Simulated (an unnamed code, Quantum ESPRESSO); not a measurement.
# H (Cmcm): third-order response, part 3 of 3

Aim: Raman and infrared lines of H (Cmcm).

Quantum ESPRESSO 8.0 development, patched; DFT LDA, scalar-relativistic, plane waves, PseudoDojo norm-conserving pseudopotentials.

So far. Step 6 (Zone-centre response): The acoustic modes at Γ come out as far as 1.3 cm⁻¹ from zero, where they should vanish, a small numerical error; the Born charges miss their sum rule by 3.6e-4 e, which is good. The lowest optical mode is imaginary, 221i cm⁻¹, an instability at this level and on this k mesh. Step 7 (Modes with the sum rule): The rule moves no optical mode by more than 0.1 cm⁻¹.

## (10) A second program

A second program on the same cell, potentials, cutoff and meshes tests the implementation of the phonon response, not its convergence. Its field response is summed in its own way. Its k mesh is centred on Γ.

This step: DFT LDA, scalar-relativistic, plane waves, PseudoDojo norm-conserving pseudopotentials (unnamed code).

input.yaml reads:

```yaml
crystal:
  lattice:
    - [1.411124965, -2.305989119, 0.0]
    - [1.411124965, 2.305989119, 0.0]
    - [0.0, 0.0, 5.515272785]
  atoms:
    - { symbol: H, position: [0.5833243142, 0.4166756858, 0.9977570265] }
    - { symbol: H, position: [0.4166756858, 0.5833243142, 0.0022429735] }
    - { symbol: H, position: [0.4166756858, 0.5833243142, 0.4977570265] }
    - { symbol: H, position: [0.5833243142, 0.4166756858, 0.5022429735] }
kpoints:
  mp_grid: { grid: [8, 8, 4] }
hamiltonian:
  xc: lda
  pseudopotentials: { kind: nc, accuracy: standard }
scf:
  occupations: { method: fixed }
output:
  eigenvalues: true
basis:
  ecutwfc: 843.553
phonons:
  method: dfpt
  dielectric: true
  rigid_motions: translations
  raman: true
```

Command:

```
> dft run input.yaml --threads 4 --pin off --max-ram 8192MiB --backend cpu --events-out ev --progress --plain --runs-dir out
```

The log of the run:

```text
Warning: basis.ecutwfc = 843.553 eV is below the records' recommended 1006.821291 eV, and the density's cutoff is lower with it unless basis.ecutrho_ratio is high enough to keep the records' density cutoff: compare with a run at a higher cutoff
Engine: dft, aarch64-unknown-linux-gnu
Pseudopotentials: kind: nc
Pseudopotential: H, nc, valence charge 1, recommended cutoff 1006.821291 eV (normal), H.nc.paw (PseudoDojo's, or run here from an input of PseudoDojo's; its table is named by hamiltonian.pseudopotentials.accuracy)
Functional definition: SPW92
  exchange = slater_x
  correlation = pw_c
Crystal: 4 atoms, lattice volume = 35.894 Å³
Basis set: ecut = 843.553 eV, 2031 PW (Γ), exchange–correlation on 54×54×108 points (8 copies of the dense FFT grid, shifted against one another)
Bands: 6, of which v1, the nominal top of the filled ones, is band 2 counted from 1 (1 counted from 0)
Symmetry: 8 space group operations
k-points: 132 of 256 (irreducible under 1 space group operation, time reversal used)
Non-local potential: H, projectors of the file, l = 0: 2, l = 1: 1
Initial density: superposition of atomic densities (chi_scale 0.1, normalization cell)
Initial wavefunctions: pseudopotential atomic-orbital guess
Functional: x = slater, c = lda
SCF iter   1: F=—  HF=-63.125281 eV  |F-HF|=—  |Δ(HF+E_count)|=         —  Δρ=9.91e-2  dr2=2.61e0  ethr=3.10e-3  ⟨swp⟩=4.5  Hψ=5659  notcnv=0  defer=189
preconditioner: auto → none  [insulator: Δε(μ)=7.550 eV  Ē_g=14.817 eV  n_scr=2 (ndim 8)  ℏωp=12.4 eV  f_vac=0.000  ε∞_Penn≈1.7]
SCF iter   2: F=—  HF=-62.219315 eV  |F-HF|=—  |Δ(HF+E_count)|=   9.06e-1  Δρ=3.62e-2  dr2=3.58e-1  ethr=3.10e-3  ⟨swp⟩=3.0  Hψ=2574  notcnv=0  defer=259
SCF iter   3: F=—  HF=-62.073675 eV  |F-HF|=—  |Δ(HF+E_count)|=   1.46e-1  Δρ=1.17e-3  dr2=2.00e-4  ethr=3.10e-3  ⟨swp⟩=2.7  Hψ=1443  notcnv=0  defer=259
SCF iter   4: F=—  HF=-62.073635 eV  |F-HF|=—  |Δ(HF+E_count)|=   4.09e-5  Δρ=1.33e-4  dr2=6.42e-6  ethr=5.00e-6  ⟨swp⟩=2.6  Hψ=1354  notcnv=0  defer=264
SCF iter   5: F=—  HF=-62.073636 eV  |F-HF|=—  |Δ(HF+E_count)|=   1.70e-6  Δρ=1.10e-5  dr2=3.73e-8  ethr=1.60e-7  ⟨swp⟩=2.0  Hψ=1014  notcnv=0  defer=183
SCF iter   6: F=—  HF=-62.073636 eV  |F-HF|=—  |Δ(HF+E_count)|=   1.26e-7  Δρ=1.10e-6  dr2=1.95e-10  ethr=9.32e-10  ⟨swp⟩=2.2  Hψ=1050  notcnv=0  defer=27
SCF iter   7: F=-62.073636 eV  HF=-62.073636 eV  |F-HF|=7.11e-15  |Δ(HF+E_count)|=  6.29e-11  Δρ=5.36e-8  dr2=7.38e-13  ethr=2.50e-12  ⟨swp⟩=7.4  Hψ=4733  notcnv=0
SCF 1 converged in 7 iterations: F = -62.073636 eV  dr2 = 7.38e-13
NSCF: frozen V_eff on 2 k-points
DFPT response loops at Γ: preconditioner auto → none (the input reference at scf.mixing.eps_inf says where Resta's filter doesn't serve); β = 0.50; Broyden in place of MSR1
── the response to a field inside a basis, on 12×12×6 k-points: an SCF that follows is theirs, and a resumed run solves both again ──
Bands: 3, of which v1, the nominal top of the filled ones, is band 2 counted from 1 (1 counted from 0)
k-points: 126 of 864
Initial density: handed on by an earlier stage of this run
Initial wavefunctions: pseudopotential atomic-orbital guess (no wavefunctions were taken with the density)
Eigensolver: Dense (126 Hₖ)
SCF iter   1: F=—  HF=-62.074933 eV  |F-HF|=—  |Δ(HF+E_count)|=         —  Δρ=3.22e-4  dr2=5.60e-6  ethr=1.00e-1
preconditioner: auto → none  [insulator: Δε(μ)=6.225 eV  Ē_g=10.468 eV  n_scr=2 (ndim 8)  ℏωp=12.4 eV  f_vac=0.000  ε∞_Penn≈2.4]
SCF iter   2: F=—  HF=-62.074936 eV  |F-HF|=—  |Δ(HF+E_count)|=   2.21e-6  Δρ=1.57e-4  dr2=1.23e-6  ethr=1.40e-7
SCF iter   3: F=—  HF=-62.074936 eV  |F-HF|=—  |Δ(HF+E_count)|=   9.01e-7  Δρ=7.54e-6  dr2=3.68e-9  ethr=3.06e-8
SCF iter   4: F=-62.074936 eV  HF=-62.074936 eV  |F-HF|=5.04e-13  |Δ(HF+E_count)|=   2.89e-9  Δρ=6.73e-8  dr2=6.00e-13  ethr=9.20e-11
SCF 1 converged in 4 iterations: F = -62.074936 eV  dr2 = 6.00e-13
DFPT response loops at Γ: mixed as the last ones told, above
DFPT response loops at Γ: mixed as the last ones told, above
SCF converged after 7 iterations
Free energy (F): -62.073636 eV
Harris-Foulkes:  -62.073636 eV  (|F-HF|=7.11e-15)
Internal energy: -62.073636 eV  (E = F + TS)
E sigma→0 (E₀):  -62.073636 eV
Fermi energy:    -6.395362 eV
--- Per-component energies (eV) ---
  E_band       = -32.971311
  E_kinetic    = 58.004889
  E_local      = -68.422901  (includes V_loc(G=0)·N_el)
  E_nonlocal   = -10.001499
  E_hartree    = 17.017599
  E_xc         = -35.672282
  E_vxc        = -46.586995  (∫ρ·V_xc dr)
  E_ewald      = -22.999442
  E_smearing   = -0.000000  (= −TS)
  E_closure    = 0.000000  (closes the sum)
  Σ components = -62.073636   (vs F -62.073636, Δ=0.00e0)
--- Band table (eV; the first three rows and the last of 132) ---
  k-point 0: bands = ["-10.8767", "-9.3855", "0.8011", "7.5409", "12.4752", "13.2150"]
  k-point 1: bands = ["-10.6987", "-9.6579", "1.5854", "6.1377", "12.6192", "13.1411"]
  k-point 2: bands = ["-10.2233", "-10.2233", "3.6151", "3.6151", "12.9846", "12.9846"]
  k-point 131: bands = ["-6.9254", "-6.9254", "0.6259", "0.6259", "9.1746", "9.1746"]
--- Phonons (Γ-DFPT): 3 representative perturbations + reference, on 132 of 256 k-points (Σ response iterations 10) ---
  k mesh reduced under 1 symmetry operation, with k and −k counted as one. Each operation leaves every solved perturbation unchanged. A smaller set is not considered because the run solves the response to a homogeneous field
  ASR residual: 4.351e-6 → 0.000e0 eV/Å²; symmetrization residual: 3.067e-7 eV/Å²
  ASR residual per site (eV/Å²): 4.35e-6 4.35e-6 4.35e-6 4.35e-6
  Γ frequencies (cm⁻¹): -221.17 -175.68 -130.35 -107.61 0.00 0.00 0.00 215.32 233.19 299.35 4079.52 4080.97
  ε∞ (high-frequency dielectric tensor):
        1.737839    -0.000000     0.000000
       -0.000000     2.192847     0.000000
        0.000000     0.000000     1.620006
  softest optical mode at Γ: -221.17 cm⁻¹; the repairs (sum rule, projections) moved no ω² at Γ by more than (1.48 cm⁻¹)²
  Born effective charges Z* (e; rows j = field, columns β = displacement):
    site 0:
         0.00000    0.00000   -0.00000
         0.00000   -0.00000   -0.00041
        -0.00000   -0.00050   -0.00000
    site 1:
         0.00000   -0.00000   -0.00000
        -0.00000   -0.00000   -0.00041
        -0.00000   -0.00050   -0.00000
    site 2:
         0.00000   -0.00000    0.00000
        -0.00000   -0.00000    0.00041
         0.00000    0.00050    0.00000
    site 3:
         0.00000    0.00000    0.00000
         0.00000   -0.00000    0.00041
         0.00000    0.00050    0.00000
  Z* charge neutrality: 1.076e-3 e pre-enforcement
  solved inside a basis spanned on kpoints, on 12×12×6 k-points: ε∞ is read to err by 4.2e-3, Z* by 1.7e-3 e (field_mesh: kpoints solves on kpoints); Z* is corrected for what the basis lacks
  Raman tensors (in the event stream and the table raman_tensors.tsv): an entry may err by 7.0e-3 Å², one of the second-order susceptibility by 1.9e-21 pm/V (basis, points and sum rule); their sum over the sites missed zero by 4.441e-16 Å² ahead of its enforcement
  optical modes at Γ without the LO–TO term, one row a degenerate level:
      ω (cm⁻¹)  modes    IR ((D/Å)²/amu)  static Raman (Å⁴/amu)  depolarisation
       -221.17      1             0.0000                20.3260           0.750
       -175.68      1             0.0000                 0.5183           0.608
       -130.35      1             0.0000                 0.0000               —
       -107.61      1             0.0000                 0.0000               —
        215.32      1             0.0000                 0.0233           0.750
        233.19      1             0.0000                93.0662           0.750
        299.35      1             0.0000                 0.0000               —
       4079.52      1             0.0000                 0.1795           0.750
       4080.97      1             0.0000              1930.3318           0.109
  optical modes at Γ + LO–TO along q̂ = [1.0000, 0.0000, 0.0000]:
      ω (cm⁻¹)  modes    IR ((D/Å)²/amu)  static Raman (Å⁴/amu)  depolarisation
       -221.17      1             0.0000                20.3260           0.750
       -175.68      1             0.0000                 0.5183           0.608
       -130.35      1             0.0000                 0.0000               —
       -107.61      1             0.0000                 0.0000               —
        215.32      1             0.0000                 0.0233           0.750
        233.19      1             0.0000                93.0662           0.750
        299.35      1             0.0000                 0.0000               —
       4079.52      1             0.0000                 0.1795           0.750
       4080.97      1             0.0000              1930.3318           0.109
  optical modes at Γ + LO–TO along q̂ = [0.0000, 1.0000, 0.0000]:
      ω (cm⁻¹)  modes    IR ((D/Å)²/amu)  static Raman (Å⁴/amu)  depolarisation
       -221.17      1             0.0000                20.3260           0.750
       -175.68      1             0.0000                 0.5183           0.608
       -130.35      1             0.0000                 0.0000               —
       -107.61      1             0.0000                 0.0000               —
        215.32      1             0.0000                 0.0233           0.750
        233.19      1             0.0000                93.0662           0.750
        299.35      1             0.0000                 0.0000               —
       4079.52      1             0.0000                 0.1795           0.750
       4080.97      1             0.0000              1930.3318           0.109
  optical modes at Γ + LO–TO along q̂ = [0.0000, 0.0000, 1.0000]:
      ω (cm⁻¹)  modes    IR ((D/Å)²/amu)  static Raman (Å⁴/amu)  depolarisation
       -221.17      1             0.0000                20.3260           0.750
       -175.68      1             0.0000                 0.5183           0.608
       -130.34      1             0.0000                 0.0000               —
       -107.61      1             0.0000                 0.0000               —
        215.32      1             0.0000                 0.0233           0.750
        233.19      1             0.0000                93.0662           0.750
        299.35      1             0.0000                 0.0000               —
       4079.52      1             0.0000                 0.1795           0.750
       4080.97      1             0.0000              1930.3318           0.109
```

Wall time 20 s (4 threads of Arm Neoverse V2, shared host); peak memory 0.62 GiB.

Numbers from this step:

```yaml
sum_rule_residual_before_enforcement: 4.35e-6 eV/Å²
miss_of_the_charge_sum_rule: 0.001076 e
estimated_error_of_the_dielectric_tensor: 0.004227
estimated_error_of_the_born_charges: 0.001743 e
lowest_optical_zone_centre_mode: -221.2 cm⁻¹
```

Activity x (w_L - w)^4 (n + 1)/w, 532 nm, 300 K; imaginary modes left out. Lines of the Raman spectrum (strongest = 100):

| position (cm⁻¹) | Stokes intensity, strongest 100 |
| --- | --- |
| 215 | 0.0 |
| 233 | 100 |
| 299 | 0.0 |
| 4080 | 0.0 |
| 4081 | 32 |

## (11) The two compared: QE PseudoDojo and the unnamed code, PseudoDojo

Worked out from the results:

```
root-mean-square difference : 0.09 cm⁻¹
largest difference          : 0.18 cm⁻¹
```

Frequencies side by side, by row:

| q (reciprocal lattice) | mode | QE PseudoDojo (cm⁻¹) | unnamed code, PseudoDojo (cm⁻¹) |
| --- | --- | --- | --- |
| 0 0 0 | 1 | -221.3 | -221.2 |
| 0 0 0 | 2 | -175.8 | -175.7 |
| 0 0 0 | 3 | -130.5 | -130.3 |
| 0 0 0 | 4 | -107.8 | -107.6 |
| 0 0 0 | 5 | 0 | 0 |
| 0 0 0 | 6 | 0 | 0 |
| 0 0 0 | 7 | 0 | 0 |
| 0 0 0 | 8 | 215.2 | 215.3 |
| 0 0 0 | 9 | 233.2 | 233.2 |
| 0 0 0 | 10 | 299.3 | 299.4 |
| 0 0 0 | 11 | 4080 | 4080 |
| 0 0 0 | 12 | 4081 | 4081 |

The two runs side by side. Further quantities:

| quantity | QE PseudoDojo | unnamed code, PseudoDojo |
| --- | --- | --- |
| mean ε∞ | 1.85 | 1.85 |
| largest Born charge in size (e; the first before, the second after the charge sum rule) | 0 | 0 |
| summed IR intensity ((D/Å)²/amu) | 0 | 0 |
| summed Raman activity (Å⁴/amu) | 2047 | 2044 |

At the zone centre the largest difference (acoustic modes at Γ apart) is 0.004 % of the highest mode.

## (12) Outcome

| Quantity | Value |
| --- | --- |
| space group after relaxation | Cmcm |
| volume per atom | 8.97 Å³ |
| gap on the k-mesh | 6.06 eV |
| highest optical zone-centre mode (no LO-TO term) | 4081 cm⁻¹ |
| lowest optical zone-centre mode | -221.3 cm⁻¹ |
| mean high-frequency dielectric constant | 1.85 |
| imaginary optical modes at the zone centre (no q mesh in this session) | yes |
| largest difference from the unnamed code, PseudoDojo | 0.18 cm⁻¹ |

What this shows: The largest Raman activity of H (Cmcm) lies at 4081 cm⁻¹. At the LDA level the optical modes of H (Cmcm) at the zone centre run from 221i to 4081 cm⁻¹, so the structure is a saddle point, with 4 modes beyond 10i cm⁻¹ there. Of the 9 optical modes, 6 are Raman active alone, 2 are infrared active alone and 1 is silent; inversion symmetry keeps the two sets apart. QE PseudoDojo and the unnamed code, PseudoDojo agree to 0.18 cm⁻¹ (0.004 % of the highest mode compared) on all solved modes but the acoustic ones at Γ. These are harmonic frequencies at zero temperature: anharmonic shifts and linewidths and thermal expansion are left out. The relaxation ran at 62 Ry, under the 74 Ry recommended for these files; the stress of so short a basis can leave the cell about one per cent too small. The unnamed code warns that the cutoff lies 16 % under the one recommended for these files; agreement at one cutoff is not convergence. The build is a development version in which the Raman tensors of release 7.5 are mended; dynmat.x leaves out the electro-optic term of LO lines. The structure comes from a database and need not be the phase that is stable at ambient conditions.

[Host names and launcher messages were left out of these logs when they were recorded.]

[Logs are printed without paths, hosts, clocks, repeated set-up lines and the standing remarks that a program may print on its own settings, such as how far it seeks lower states.]

[Hosts, paths, dates, database ids (printed as entryN), source tags and the programs' standing remarks are cut or masked in the printed files.]
